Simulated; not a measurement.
## hypothetical GdYSn: which magnetic order is lowest

Aim: find out whether hypothetical GdYSn carries moments, and which collinear order costs least.

Calculated with an electronic-structure code; PBE with U = 6 eV on Gd f; plane-wave spin-polarised DFT, collinear, default PAW files, relaxation of atoms and cell.

## Step 1: The structure

It takes space group I4/mmm (No. 139, tetragonal). The conventional cell has a = 4.462 Å, b = 4.462 Å, c = 16.521 Å, α = 90.00°, β = 90.00°, γ = 90.00°. Nearest to Gd lie 5 Sn at 3.29 to 3.33 Å and 4 Y at 3.68 Å. Y has 4 Sn at 3.00 Å and 4 Y at 3.16 Å and 4 Gd at 3.68 Å nearest. Nearest to Sn lie 4 Y at 3.00 Å and 5 Gd at 3.29 to 3.33 Å. invented: NdScSi (I4/mmm) with Gd for Nd, Sn for Si, Y for Sc. Farther neighbours are not listed.

As a file:

```cif
data_structure
_symmetry_space_group_name_H-M 'P 1'
_symmetry_Int_Tables_number 1
_cell_length_a 8.8423
_cell_length_b 8.8423
_cell_length_c 8.8423
_cell_angle_alpha 150.771
_cell_angle_beta 150.771
_cell_angle_gamma 41.811
_cell_volume 164.46
loop_
_atom_site_label
_atom_site_type_symbol
_atom_site_fract_x
_atom_site_fract_y
_atom_site_fract_z
_atom_site_occupancy
Gd1 Gd 0.67692 0.67692 0.00000 1
Gd2 Gd 0.32308 0.32308 0.00000 1
Y3 Y 0.00000 0.50000 0.50000 1
Y4 Y 0.50000 0.00000 0.50000 1
Sn5 Sn 0.87862 0.87862 0.00000 1
Sn6 Sn 0.12138 0.12138 0.00000 1
```

## Step 2: Coarse relaxation

Lattice and positions are set free, within the symmetry that the program keeps.

Contents of input.yaml:

```yaml
crystal:
  lattice:
    - [-2.231048, 2.231048, 8.260261]
    - [2.231048, -2.231048, 8.260261]
    - [2.231048, 2.231048, -8.260261]
  atoms:
    - { symbol: Gd, position: [0.676924, 0.676924, 0.0], spin: 7.0 }
    - { symbol: Gd, position: [0.323076, 0.323076, 0.0], spin: 7.0 }
    - { symbol: "Y", position: [0.0, 0.5, 0.5] }
    - { symbol: "Y", position: [0.5, 0.0, 0.5] }
    - { symbol: Sn, position: [0.878624, 0.878624, 0.0] }
    - { symbol: Sn, position: [0.121376, 0.121376, 0.0] }
magnetization:
  spin_polarized: true
kpoints:
  mp_grid: { grid: [10, 10, 10] }
hamiltonian:
  xc: pbe
  hubbard:
    sites: [{ species: Gd, l: f, u_eff: 6.0 }]
    projectors: ortho-atomic
scf:
  occupations: { method: fermi_dirac, width: 0.1 }
  lower_state_search: "off"
relax:
  adjacent_minimum: "off"
  f_tol: 0.05
  max_steps: 40
  cell: { stress_tol: 0.5 }
```

Started as:

```bash
$ dft run input.yaml --threads 4 --pin off --max-ram 8192MiB --backend cpu --events-out ev --progress --plain --runs-dir out
```

Numbers of over 12 decimals in the logs are rounded to 6 here.

Log:

```text
basis.fft_grid_basis auto: the FFT boxes are laid along the combinations [[1, 0, 1], [0, 1, 1], [0, 0, 1]] of the cell's own vectors, 4.462, 4.462 and 8.842 Å long. The dense box has 30×30×60 points. Along the cell's own vectors, as sized, it would have 60×60×60, 4.00 times as many. Of the 16 symmetry operations that the crystal satisfies within crystal.symmetry.tolerance (time reversal apart; of a slab, those that k [...]
Engine: dft, aarch64-unknown-linux-gnu
Pseudopotentials: kind: paw
Pseudopotential: Gd, paw, valence charge 18, recommended cutoff 420 eV (normal), Gd.paw
Pseudopotential: Y, paw, valence charge 11, recommended cutoff 420 eV (normal), Y.paw
Pseudopotential: Sn, paw, valence charge 14, recommended cutoff 420 eV (normal), Sn.paw
Functional definition: PBE
  parameter kappa = 0.804
  parameter beta = 0.066725
  exchange = pbe_x(kappa = kappa, mu = beta*pi^2/3)
  correlation = pbe_c(beta = beta)
Crystal: 6 atoms, lattice volume = 164.464 Å³
Basis set: ecut = 420 eV, 3267 PW (Γ), FFT grids on a1+a3, a2+a3, a3, exchange–correlation on 60×60×120 points (8 copies of the dense FFT grid, shifted against one another)
Bands: 60, of which v1, the nominal top of the filled ones, is band 43 counted from 1 (42 counted from 0)
Symmetry: 16 space group operations
Space group: I4/mmm (ITA 139), of the structure as read, at distance tolerance 5.5e-5 Å
Magnetic group: BNS 139.531 (UNI 1191), of the structure as read, at distance tolerance 5.5e-5 Å
k-points: 102 of 1000
Non-local potential: Gd, projectors of the file, l = 0: 3, l = 1: 2, l = 2: 2, l = 3: 3
Non-local potential: Y, projectors of the file, l = 0: 3, l = 1: 2, l = 2: 2, l = 3: 1
Non-local potential: Sn, projectors of the file, l = 0: 2, l = 1: 2, l = 2: 2, l = 3: 2
PAW form: soft (Blöchl's): semilocal exchange-correlation on the pseudo side does not see the compensation charge
PAW one-centre angular grid: Gd, 590 points (default); XC on 64 Gauss nodes
PAW one-centre angular grid: Y, 590 points (default); XC on 64 Gauss nodes
PAW one-centre angular grid: Sn, 590 points (default); XC on 64 Gauss nodes
Initial density: superposition of atomic densities (chi_scale 0.1, normalization cell, long waves kept (reshape's long-wave potential 0.01 eV rms))
Starting moments: Σ|m| = 14 μB on 2 of 6 sites
Initial wavefunctions: pseudopotential atomic-orbital guess
Functional: x = pbe(κ = 0.804, μ = 0.219515), c = pbe(β = 0.066725)
SCF iter   1: F=—  HF=-38408.852498 eV  |F-HF|=—  |Δ(HF+E_count)|=         —  Δρ=1.87e-1 (↑1.61e-1 ↓1.87e-1)  dr2=1.94e1  dr2_m=4.51e1  M=15.326 μB ∫|m|=15.521 μB  β_m=1.00  ethr=3.10e-3  ⟨swp⟩=6.4  Hψ=43986  notcnv=0
preconditioner: auto → Kerker (q_TF=auto, 2.449 Å⁻¹)  [metal: Δε(μ)=0.009 eV  Ē_g=15.753 eV  σ=0.100 eV  W_gap=0.02  n_scr=42 (ndim 8)  ℏωp=25.6 eV  f_vac=0.000  D(μ)=6.04/eV (n_scr^D=50)]
spin=Collinear: Kerker preconditioning applied to the charge; magnetization (m = ρ↑ − ρ↓) channel mixes plain (no charge-response kernel on spin).
SCF iter   2: F=—  HF=-38399.323878 eV  |F-HF|=—  |Δ(HF+E_count)|=    9.53e0  Δρ=2.46e-2 (↑1.44e-2 ↓2.46e-2)  dr2=8.87e0  dr2_m=2.54e-1  M=15.103 μB ∫|m|=15.367 μB  β_m=0.30  ethr=3.10e-3  ⟨swp⟩=3.0  Hψ=31414  notcnv=0  defer=322
SCF iter   3: F=—  HF=-38406.895914 eV  |F-HF|=—  |Δ(HF+E_count)|=    7.57e0  Δρ=1.23e-2 (↑1.23e-2 ↓1.17e-2)  dr2=2.11e-1  dr2_m=1.74e-1  M=15.512 μB ∫|m|=15.795 μB  β_m=1.00  ethr=3.10e-3  ⟨swp⟩=3.8  Hψ=26857  notcnv=0  defer=279
SCF iter   4: F=—  HF=-38409.546803 eV  |F-HF|=—  |Δ(HF+E_count)|=    2.65e0  Δρ=3.84e-3 (↑3.84e-3 ↓2.84e-3)  dr2=1.34e-1  dr2_m=3.19e-3  M=15.518 μB ∫|m|=15.842 μB  β_m=0.30  ethr=2.45e-4  ⟨swp⟩=3.9  Hψ=30397  notcnv=0  defer=55
[...]
relax step   2: F+E_penalty+E_count = -38413.70332379 eV  Δ(F+E_penalty+E_count) = -6.920e-1 eV  max|allowed force component| = 1.332e-1 eV/Å  Δτ_max = 0.1953 Å  P = +1.047 GPa  Ω = 175.402 Å³  energy of the carried Pulay correction = -1.235e-3 eV  (8 SCF iters, dr2 threshold 6.00e-7 eV, accepted)
[...]
relax step   4: F+E_penalty+E_count = -38413.72063856 eV  Δ(F+E_penalty+E_count) = -7.246e-3 eV  max|allowed force component| = 9.316e-3 eV/Å  Δτ_max = 0.0056 Å  P = +0.023 GPa  Ω = 178.728 Å³  energy of the carried Pulay correction = -1.595e-3 eV  (6 SCF iters, dr2 threshold 6.00e-7 eV, accepted)
[...]
relax step   5: F+E_penalty+E_count = -38413.72295280 eV  Δ(F+E_penalty+E_count) = -2.314e-3 eV  max|allowed force component| = 9.297e-3 eV/Å  Δτ_max = 0.0000 Å  P = +0.045 GPa  Ω = 178.728 Å³  stress off target by 8.56e-2 GPa  SCF on the basis re-selected at this cell (its energy is not comparable with the rows above)  (6 SCF iters)
basis re-selected at this cell: Δ(F+E_penalty+E_count) = -2.314e-3 eV, ΔP = +0.021 GPa vs the last step (what re-selecting the basis moved, of the pressure what is left beyond the Pulay correction that the steps carried, after the strain that the cell walked since its last selection, with what the two solves' SCF thresholds leave and, on support functions, any second-order correction that the steps lacked; it is no measure of the basis error at this ecutwfc). The dense FFT grid was sized anew with the basis: this SCF ran on 32×32×64 points, the steps before it on 30×30×60, so part of this shift can come from that change (see relax.cell in the input reference). [rest of the remark cut]
SCF converged after 6 iterations
Magnetization: 15.3969 μB (50.6984 up, 35.3016 down)
Absolute magnetization: 15.7754 μB (∫|ρ↑−ρ↓|, with the PAW one-centre terms)
Spin contamination: 0.1443 ħ² per cell (⟨S²⟩ above its minimum at these occupations)
Per-site moments (μB) at R_I (Å): [(7.276381, 1.315359), (7.276381, 1.315359), (0.045210, 1.333383), (0.045210, 1.333383), (-0.056670, 1.315359), (-0.056670, 1.315359)]
Free energy (F): -38413.722953 eV
Harris-Foulkes:  -38413.722953 eV  (|F-HF|=8.41e-9)
Internal energy: -38413.553924 eV  (E = F + TS)
E sigma→0 (E₀):  -38413.638438 eV
Entropy (-TS):   -0.169029 eV (-28.171 meV/atom)
Fermi energy:    11.240445 eV
--- Per-component energies (eV) ---
  E_band       = -502.000124
  E_kinetic    = 1796.918413
  E_local      = -7314.202722  (includes V_loc(G=0)·N_el)
  E_nonlocal   = 604.428401
  E_hartree    = 3289.430539
  E_xc         = -1580.608424
  E_vxc        = -1099.589895  (∫ρ·V_xc dr)
  E_hubbard    = 0.116367  (on-site DFT+U / exact-exchange correction)
  E_vhub       = -41.798575  (the Hubbard potential's part of the band-sum identity)
  E_paw        = -26822.115292  (= ΣΔE_a)
  E_vpaw       = -1026.616712  (= ΣTr[D̂ρ^β])
  E_aug_tail   = 0.000005  (compensation charges beyond the density's cutoff)
  E_ewald      = -8387.521211
  E_smearing   = -0.169029  (= −TS)
  E_closure    = -0.000000  (closes the sum)
  Σ components = -38413.722953   (vs F -38413.722953, Δ=0.00e0)
--- Forces (eV/Å), atoms counted from 1 ---
  atom   1  Gd    -0.00000000    -0.00000000     0.00929697
  atom   2  Gd     0.00000000     0.00000000    -0.00929697
  atom   3  Y      0.00000000     0.00000000    -0.00000000
  atom   4  Y     -0.00000000     0.00000000    -0.00000000
  atom   5  Sn     0.00000000     0.00000000    -0.00640514
  atom   6  Sn     0.00000000     0.00000000     0.00640514
  max |Σ_I F_I| component: 2.60e-18 eV/Å
--- Stress (GPa, compression-positive) ---
        0.085580       0.000000       0.000000
        0.000000       0.085580      -0.000000
        0.000000       0.000000      -0.036419
  P = ⅓ Tr σ = 0.0449 GPa (0.449 kbar)
Occupation matrices written to <dir>
--- Relaxed structure (4 steps of the walk, 4 accepted, 1 SCFs on fresh bases) ---
  F+E_penalty+E_count = -38413.72295280 eV   max|allowed force component| = 9.297e-3 eV/Å   (the final SCF, on the basis selected at the relaxed cell)
  cell:  # Å, volume = 178.7277 Å³
    - [-2.299024, 2.299024, 8.453666]
    - [2.299024, -2.299024, 8.453666]
    - [2.299024, 2.299024, -8.453666]
  atoms:
    - { symbol: Gd, position: [0.677003, 0.677003, 0] }
    - { symbol: Gd, position: [0.322997, 0.322997, 0] }
    - { symbol: Y, position: [0, 0.500000, 0.500000] }
    - { symbol: Y, position: [0.500000, 0, 0.500000] }
    - { symbol: Sn, position: [0.865605, 0.865605, 0] }
    - { symbol: Sn, position: [0.134395, 0.134395, 0] }
```

Wall time 3.2 min (4 threads of Arm Neoverse V2, shared host); peak memory 2.3 GiB.

Relaxation path:

```
step  energy less that of the first step (eV)  largest force component (eV/Å)  pressure (GPa)  volume (Å³)
   1                                   0.0000                          2.1192            7.27       164.46
   2                                  -0.6920                          0.1332            1.05       175.40
   3                                  -0.7021                          0.0266            0.38       177.21
   4                                  -0.7093                          0.0093            0.02       178.73
  5*                                  -0.7116                          0.0093            0.04       178.73
```

Relaxation steps marked * repeat the geometry before them on a plane-wave basis chosen anew for their cell, so energy and pressure can jump there.

The run keeps the 16 symmetry operations that it works with, so distortions that break them were not tested.

```
conventional cell, symmetrised  before   after  change
                         a (Å)   4.462   4.598  +3.0 %
                         b (Å)   4.462   4.598  +3.0 %
                         c (Å)  16.521  16.907  +2.3 %
              volume (Å³/atom)   27.41   29.79  +8.7 %
```

The atoms that moved most (Å, as changes of fractional coordinates times the final cell):

```
atom     dx     dy      dz  length
 Sn6  0.000  0.000   0.220   0.220
 Sn5  0.000  0.000  -0.220   0.220
```

Final coordinates:

```cif
data_structure
_symmetry_space_group_name_H-M 'P 1'
_symmetry_Int_Tables_number 1
_cell_length_a 9.0573
_cell_length_b 9.0573
_cell_length_c 9.0573
_cell_angle_alpha 150.591
_cell_angle_beta 150.591
_cell_angle_gamma 42.074
_cell_volume 178.73
loop_
_atom_site_label
_atom_site_type_symbol
_atom_site_fract_x
_atom_site_fract_y
_atom_site_fract_z
_atom_site_occupancy
Gd1 Gd 0.67700 0.67700 0.00000 1
Gd2 Gd 0.32300 0.32300 0.00000 1
Y3 Y 0.00000 0.50000 0.50000 1
Y4 Y 0.50000 0.00000 0.50000 1
Sn5 Sn 0.86560 0.86560 0.00000 1
Sn6 Sn 0.13440 0.13440 0.00000 1
```

The relaxation ends with a largest force component of 0.0093 eV/Å and a pressure of 0.04 GPa.

## Step 3: Relaxation

This relaxation starts from the cell in which the run before ended, with a plane-wave basis chosen for that cell.

input.yaml, the sections that differ from step 2:

```yaml
crystal:
  lattice:
    - [-2.29902357, 2.29902357, 8.45366587]
    - [2.29902357, -2.29902357, 8.45366587]
    - [2.29902357, 2.29902357, -8.45366587]
  atoms:
    - { symbol: Gd, position: [0.67700331, 0.67700331, 0.0], spin: 7.0 }
    - { symbol: Gd, position: [0.32299669, 0.32299669, 0.0], spin: 7.0 }
    - { symbol: "Y", position: [0.0, 0.5, 0.5] }
    - { symbol: "Y", position: [0.5, 0.0, 0.5] }
    - { symbol: Sn, position: [0.86560492, 0.86560492, 0.0] }
    - { symbol: Sn, position: [0.13439508, 0.13439508, 0.0] }
kpoints:
  mp_grid: { grid: [14, 14, 14] }
relax:
  adjacent_minimum: "off"
  f_tol: 0.01
  max_steps: 60
  cell: {}
# magnetization, hamiltonian, scf: as in step 2
```

Log:

```text
[...]
Crystal: 6 atoms, lattice volume = 178.728 Å³
Basis set: ecut = 420 eV, 3517 PW (Γ), FFT grids on a1+a3, a2+a3, a3, exchange–correlation on 64×64×128 points (8 copies of the dense FFT grid, shifted against one another)
Bands: 60, of which v1, the nominal top of the filled ones, is band 43 counted from 1 (42 counted from 0)
Symmetry: 16 space group operations
[...]
k-points: 244 of 2744
[...]
Starting moments: Σ|m| = 14 μB on 2 of 6 sites
[...]
SCF iter   1: F=—  HF=-38409.068911 eV  |F-HF|=—  |Δ(HF+E_count)|=         —  Δρ=1.79e-1 (↑1.54e-1 ↓1.79e-1)  dr2=1.39e1  dr2_m=4.51e1  M=15.303 μB ∫|m|=15.585 μB  β_m=1.00  ethr=3.10e-3  ⟨swp⟩=6.5  Hψ=105575  notcnv=0
[...]
SCF iter  11: F=—  HF=-38413.700398 eV  |F-HF|=—  |Δ(HF+E_count)|=   2.41e-2  Δρ=8.98e-5 (↑8.98e-5 ↓7.42e-5)  dr2=7.08e-6  dr2_m=9.60e-6  M=15.398 μB ∫|m|=15.773 μB  β_m=0.30  ethr=4.85e-8  ⟨swp⟩=2.0  Hψ=50799  notcnv=0  defer=84
[...]
spin-set hold released at iteration 11 (settled: charge residual and site-moment steps within their bounds): the magnetisation degrees of freedom join the quasi-Newton model from the next iteration; the mixer history was flushed
SCF iter  12: F=—  HF=-38413.711690 eV  |F-HF|=—  |Δ(HF+E_count)|=   1.13e-2  Δρ=1.20e-4 (↑1.20e-4 ↓1.07e-4)  dr2=5.39e-6  dr2_m=2.05e-5  M=15.397 μB ∫|m|=15.772 μB  β_m=0.65  ethr=8.24e-9  ⟨swp⟩=3.0  Hψ=56280  notcnv=0  defer=83
[...]
SCF iter  17: F=-38413.723004 eV  HF=-38413.723004 eV  |F-HF|=2.26e-9  |Δ(HF+E_count)|=   4.75e-8  Δρ=2.36e-6 (↑2.36e-6 ↓1.82e-6)  dr2=1.07e-8  dr2_m=5.82e-9  M=15.394 μB ∫|m|=15.770 μB  ethr=1.16e-10  ⟨swp⟩=4.6  Hψ=91903  notcnv=0
SCF 1 converged in 17 iterations: F = -38413.723004 eV  dr2 = 1.07e-8
[...]
relax step   1: F+E_penalty+E_count = -38413.72300441 eV  Δ(F+E_penalty+E_count) = +0.000e0 eV  max|allowed force component| = 9.277e-3 eV/Å  Δτ_max = 0.0000 Å  P = +0.047 GPa  Ω = 178.728 Å³  (17 SCF iters, dr2 threshold 1.00e-7 eV, accepted)
[...]
relax step   2: F+E_penalty+E_count = -38413.72309653 eV  Δ(F+E_penalty+E_count) = -9.212e-5 eV  max|allowed force component| = 5.746e-3 eV/Å  Δτ_max = 0.0012 Å  P = -0.013 GPa  Ω = 178.962 Å³  energy of the carried Pulay correction = -2.173e-5 eV  (6 SCF iters, dr2 threshold 2.17e-8 eV, accepted)
[...]
relax step   3: F+E_penalty+E_count = -38413.72311760 eV  Δ(F+E_penalty+E_count) = -2.107e-5 eV  max|allowed force component| = 5.729e-3 eV/Å  Δτ_max = 0.0000 Å  P = -0.013 GPa  Ω = 178.962 Å³  stress off target by 1.91e-2 GPa  SCF on the basis re-selected at this cell (its energy is not comparable with the rows above)  (6 SCF iters)
[...]
SCF converged after 6 iterations
Magnetization: 15.3930 μB (50.6965 up, 35.3035 down)
Absolute magnetization: 15.7721 μB (∫|ρ↑−ρ↓|, with the PAW one-centre terms)
[...]
Per-site moments (μB) at R_I (Å): [(7.274409, 1.313299), (7.274409, 1.313299), (0.045952, 1.333900), (0.045952, 1.333900), (-0.057046, 1.313299), (-0.057046, 1.313299)]
Free energy (F): -38413.723118 eV
[...]
Internal energy: -38413.554261 eV  (E = F + TS)
E sigma→0 (E₀):  -38413.638689 eV
Entropy (-TS):   -0.168857 eV (-28.143 meV/atom)
Fermi energy:    11.223093 eV
[...]
--- Forces (eV/Å), atoms counted from 1 ---
  atom   1  Gd     0.00000000     0.00000000    -0.00518544
  atom   2  Gd     0.00000000     0.00000000     0.00518544
  atom   3  Y      0.00000000     0.00000000     0.00000000
  atom   4  Y     -0.00000000     0.00000000    -0.00000000
  atom   5  Sn     0.00000000     0.00000000     0.00572909
  atom   6  Sn     0.00000000     0.00000000    -0.00572909
  max |Σ_I F_I| component: 2.60e-18 eV/Å
--- Stress (GPa, compression-positive) ---
       -0.019105       0.000000       0.000000
        0.000000      -0.019105      -0.000000
        0.000000       0.000000      -0.000882
  P = ⅓ Tr σ = -0.0130 GPa (-0.130 kbar)
Occupation matrices written to <dir>
--- Relaxed structure (2 steps of the walk, 2 accepted, 1 SCFs on fresh bases) ---
[...]
cell:  # Å, volume = 178.9616 Å³
    - [-2.301471, 2.301471, 8.446731]
    - [2.301471, -2.301471, 8.446731]
    - [2.301471, 2.301471, -8.446731]
  atoms:
    - { symbol: Gd, position: [0.677075, 0.677075, 0] }
    - { symbol: Gd, position: [0.322925, 0.322925, 0] }
    - { symbol: Y, position: [0, 0.500000, 0.500000] }
    - { symbol: Y, position: [0.500000, 0, 0.500000] }
    - { symbol: Sn, position: [0.865536, 0.865536, 0] }
    - { symbol: Sn, position: [0.134464, 0.134464, 0] }
```

Elapsed: 4.9 min, on 4 threads; peak memory 4.8 GiB; 19 min of CPU time.

The steps of the relaxation:

```
step  energy less that of the first step (eV)  largest force component (eV/Å)  pressure (GPa)  volume (Å³)
   1                                   0.0000                          0.0093            0.05       178.73
   2                                  -0.0001                          0.0057           -0.01       178.96
  3*                                  -0.0001                          0.0057           -0.01       178.96
```

Relaxation steps marked * repeat the geometry before them on a plane-wave basis chosen anew for their cell, so energy and pressure can jump there.

The run keeps the 16 symmetry operations that it works with, so distortions that break them were not tested.

```
conventional cell, symmetrised  before   after  change
                         a (Å)   4.598   4.603  +0.1 %
                         b (Å)   4.598   4.603  +0.1 %
                         c (Å)  16.907  16.893  -0.1 %
              volume (Å³/atom)   29.79   29.83  +0.1 %
```

Final coordinates:

```
Gd Y Sn
1.0
    -2.30147    2.30147    8.44673
     2.30147   -2.30147    8.44673
     2.30147    2.30147   -8.44673
Gd Y Sn
2 2 2
Direct
  0.67707 0.67707 0.00000
  0.32293 0.32293 0.00000
  0.00000 0.50000 0.50000
  0.50000 0.00000 0.50000
  0.86554 0.86554 0.00000
  0.13446 0.13446 0.00000
```

The cell grew by 0.1 % in volume.

(Part 1 of 2 ends here.)

[Logs and program files are shortened in this print: banners, set-up blocks, solver, clock and traceback lines can be left out without a mark of their own.]

[Logs are printed without paths, hosts, clocks, repeated set-up lines and the standing remarks that a program may print on its own settings, such as how far it seeks lower states.]

[Hosts, paths, dates, database ids (printed as entryN), source tags and the programs' standing remarks are cut or masked in the printed files.]

[Where a cell is said to come from a database of computed structures, the database is the Materials Project.]
